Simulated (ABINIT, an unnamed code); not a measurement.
# BaO (Fm-3m): G0W0 with ABINIT, start to end, part 3 of 3

How does a plane-wave GW calculation on BaO (Fm-3m) run from the first input to the gap?

ABINIT 10.8.3; PBE and many-body steps on it, plane waves. Known limits of the many-body steps: not at the basis limit; no spin-orbit coupling.

So far. Step 4 (Empty states on the mesh, 6×6×6 mesh, 128 bands): On this mesh the gap is 1.938 eV. Step 5 (Screening, 6×6×6 mesh, 120 bands, screening to 179.6 eV): Local fields lower ε∞ by 11 %.

The database entry behind the starting cell differs from later determinations by our own check (about 0.7 % short), so it need not match the best structure at ambient conditions.

## Step 6: Self-energy, 6×6×6 mesh, 120 bands, screening to 179.6 eV

The self-energy is evaluated for the states that the input lists, and the levels follow from it, in one-shot runs by the linearised quasiparticle equation.

This step: G0W0 on PBE, plane waves, norm-conserving pseudopotentials.

Contents of run.abi:

```
acell 3*1.0 Angstrom
rprim 
  -0.000000000000 2.750000000000 2.750000000000
  2.750000000000 -0.000000000000 2.750000000000
  2.750000000000 2.750000000000 -0.000000000000
ntypat 2
znucl 56 8
natom 2
typat 1 2
xred 
  0.000000000000 0.000000000000 0.000000000000
  0.500000000000 0.500000000000 0.500000000000
pp_dirpath "pseudos"
pseudos "Ba.upf, O.upf"
ecut 36
ngkpt 6 6 6
nshiftk 1
shiftk 0 0 0
kptopt 1
chksymbreak 0
istwfk *1
occopt 1
irdwfk 1
optdriver 4
nband 120
gwcalctyp 0
ecutsigx 36
symsigma 1
nkptgw 2
kptgw 
  0.5000000000 0.5000000000 0.0000000000
  0.0000000000 0.0000000000 0.0000000000
bdgw 
  6 10
  6 12
ecuteps 6.6
irdscr 1
ppmodel 1
indata_prefix "in"
outdata_prefix "out"
tmpdata_prefix "tmp"
```

The run is started by

```console
$ OMP_NUM_THREADS=1 mpirun -n 4 abinit run.abi > log
```

Numbers of over 12 decimals in the logs are rounded to 6 here.

The log of the run:

```text
.Version 10.8.3 of ABINIT. v10.8.2 released Aug 2026.

 Symmetries : space group Fm -3 m (#225); Bravais cF (face-center cubic)
[... echo of the input left out ...]
== DATASET  1 ==================================================================
-   mpi_nproc: 4, omp_nthreads: 1 (-1 if OMP is not activated)

--- !DatasetInfo
iteration_state: {dtset: 1, }
dimensions: {natom: 2, nkpt: 16, mband: 120, nsppol: 1, nspinor: 1, nspden: 1, mpw: 2914, }
cutoff_energies: {ecut:  36.0, pawecutdg:  -1.0, }
electrons: {nelect:   1.60000000E+01, charge:   0.00000000E+00, occopt:   1.00000000E+00, tsmear:   1.00000000E-02, }

 SIGMA: Calculation of the GW corrections

 Based on a program developped by R.W. Godby, V. Olevano, G. Onida, and L. Reining.
 Incorporated in ABINIT by V. Olevano, G.-M. Rignanese, and M. Torrent.
.Using double precision arithmetic ; gwpc =  8

[... cell and pseudopotentials left out ...]
--------------------------------------------------------------------------------

 ==== K-mesh for the wavefunctions ====
 Number of points in the irreducible wedge :    16
[... list of points left out ...]
 Together with 48 symmetry operations and time-reversal symmetry
 yields   216 points in the full Brillouin Zone.

 ==== Q-mesh for screening function ====
 Number of points in the irreducible wedge :    16
[... list of points left out ...]
 Together with 48 symmetry operations and time-reversal symmetry
 yields   216 points in the full Brillouin Zone.

 vcoul_init : cutoff-mode = AUXILIARY_FUNCTION
 q-points for optical limit:   1
     1)      0.000010    0.000020    0.000030
 setmesh: FFT mesh size selected  =    40x   40x   40
          total number of points  =        64000

 Number of electrons calculated from density =   16.0000; Expected =   16.0000
 average of density, n =  0.057003
 r_s =    1.6119
 omega_plasma =   23.0305 [eV]

 === KS Band Gaps ===
  >>>> For spin  1
   Minimum direct gap =   1.9384 [eV], located at k-point      :   0.5000  0.5000  0.0000
   Fundamental gap    =   1.9384 [eV], Top of valence bands at :   0.5000  0.5000  0.0000
                                       Bottom of conduction at :   0.5000  0.5000  0.0000
 SIGMA fundamental parameters:
 PLASMON POLE MODEL  1
 number of plane-waves for SigmaX                 2891
 number of plane-waves for SigmaC and W            259
 number of plane-waves for wavefunctions          2891
 number of bands                                   120
 number of independent spin polarizations            1
 number of spinorial components                      1
 number of k-points in IBZ                          16
 number of q-points in IBZ                          16
 number of symmetry operations                      48
 number of k-points in BZ                          216
 number of q-points in BZ                          216
 number of frequencies for dSigma/dE                 9
 frequency step for dSigma/dE [eV]                0.25
 number of omega for Sigma on real axis              0
 max omega for Sigma on real axis  [eV]           0.00
 zcut for avoiding poles [eV]                     0.10

 EPSILON^-1 parameters (SCR file):
 dimension of the eps^-1 matrix on file            259
 dimension of the eps^-1 matrix used               259
 number of plane-waves for wavefunctions          2891
 number of bands                                   120
 number of q-points in IBZ                          16
 number of frequencies                               2
 number of real frequencies                          1
 number of imag frequencies                          1

 matrix elements of self-energy operator (all in [eV])

 Perturbative Calculation

--- !SelfEnergy_ee
iteration_state: {dtset: 1, }
kpoint     : [   0.500,    0.500,    0.000, ]
spin       : 1
KS_gap     :    1.938
QP_gap     :    2.909
Delta_QP_KS:    0.971
data: !SigmaeeData |
     Band     E0 <VxcDFT>   SigX SigC(E0)      Z dSigC/dE  Sig(E)    E-E0       E
        6   5.561 -18.624 -23.592   4.202   0.764  -0.310 -19.209  -0.585   4.976
        7   5.561 -18.624 -23.592   4.202   0.764  -0.310 -19.209  -0.585   4.976
        8   5.775 -18.633 -23.439   4.030   0.768  -0.302 -19.229  -0.596   5.179
        9   7.713  -8.673  -4.540  -3.690   0.847  -0.181  -8.298   0.375   8.088
       10  11.860 -11.623  -6.729  -3.971   0.834  -0.199 -10.853   0.770  12.629

--- !SelfEnergy_ee
iteration_state: {dtset: 1, }
kpoint     : [   0.000,    0.000,    0.000, ]
spin       : 1
KS_gap     :    4.097
QP_gap     :    5.059
Delta_QP_KS:    0.963
data: !SigmaeeData |
     Band     E0 <VxcDFT>   SigX SigC(E0)      Z dSigC/dE  Sig(E)    E-E0       E
        6   5.336 -18.452 -23.582   4.337   0.760  -0.315 -19.055  -0.603   4.732
        7   5.336 -18.452 -23.582   4.337   0.760  -0.315 -19.055  -0.603   4.732
        8   5.336 -18.452 -23.582   4.337   0.760  -0.315 -19.055  -0.603   4.732
        9   9.432  -9.183  -5.000  -3.757   0.842  -0.187  -8.823   0.359   9.792
       10  10.476  -9.827  -4.987  -4.052   0.841  -0.189  -9.164   0.662  11.138
       11  10.476  -9.827  -4.987  -4.052   0.841  -0.189  -9.164   0.662  11.138
       12  10.476  -9.827  -4.987  -4.052   0.841  -0.189  -9.164   0.662  11.138

== END DATASET(S) ==============================================================
================================================================================

 -outvars: echo values of variables after computation  --------
           etotal      0.0000000000E+00
            nband         120
             nkpt          16
          spgroup         225
 [... the other variables as echoed above ...]

 Calculation completed.
```

Numbers from this step:

| Property | Result |
| --- | --- |
| G0W0 gap on the points computed | 2.909 eV |
| starting gap on the mesh | 1.938 eV |
| k of the valence top | 0.5, 0.5, 0 |
| k of the conduction bottom | 0.5, 0.5, 0 |
| Z at the valence top | 0.768 |
| Z at the conduction bottom | 0.847 |
| least direct G0W0 gap on the computed points | 2.909 eV |

The gap on the mesh goes from 1.94 eV to 2.91 eV, a correction of +0.97 eV.

Limits: finite bands, cutoff and mesh; no spin-orbit coupling. v1 is the top filled band, c1 the lowest empty one. Levels before and after the correction, in eV, zero at the valence-band top of each column:

```csv
,conduction bottom,valence top
Kohn-Sham,1.94,0.00
G0W0,2.91,0.00
```

```csv
,level,energy (eV)
Kohn-Sham,(0.5 0.5 0) v3-v2,-0.213
Kohn-Sham,(0.5 0.5 0) v1,0.000
Kohn-Sham,(0.5 0.5 0) c1,1.938
Kohn-Sham,(0.5 0.5 0) c2,6.085
G0W0,(0.5 0.5 0) v3-v2,-0.203
G0W0,(0.5 0.5 0) v1,0.000
G0W0,(0.5 0.5 0) c1,2.909
G0W0,(0.5 0.5 0) c2,7.450
```

## Step 8: What came out

* PBE gap: 1.94 eV, direct
* G0W0 gap on the mesh: 2.91 eV
* GW settings: 6×6×6 mesh, 120 bands, screening to 179.6 eV, Godby-Needs plasmon pole
* known limits: not at the basis limit; no spin-orbit coupling

**Reading.** G0W0 moves the gap on the mesh from 1.94 eV to 2.91 eV (+0.97 eV), with Z of 0.77 and 0.85 at the edges. Local fields lower the RPA ε∞ on this mesh from 4.49 to 4.01. Only 2 of the mesh's irreducible points were corrected, so a valley elsewhere could overtake. The dearest step here is «screening». Bands and cutoff are finite, so the gap is not at the basis limit. The miss can reach some tenths of an eV and take either sign; the mesh is an error of its own. In the G0W0 run levels were corrected at 2 k points alone, so a gap called «on the mesh» is the least over those, and an edge elsewhere would be missed. The many-body steps are scalar-relativistic: spin-orbit coupling is not in them.

[Paths, hosts, dates, memory and timing lines, banners, echoed tables and standing remarks are left out of the program output.]

[Logs are printed without paths, hosts, clocks, repeated set-up lines and the standing remarks that a program may print on its own settings, such as how far it seeks lower states.]

[Runs of the session that timed out or met a known fault of the program may be left out.]

[Hosts, paths, dates, database ids (printed as entryN), source tags and the programs' standing remarks are cut or masked in the printed files.]

[G0W0 gaps are taken among the corrected bands and points alone; a level outside them can change the order at an edge.]

[Where the unnamed code stands beside ABINIT at settings called matched, ABINIT's density can come from a denser mesh and the files from another edition; pairs whose starting gaps differed by over 0.03 eV were left out, so agreement reads better than it is.]
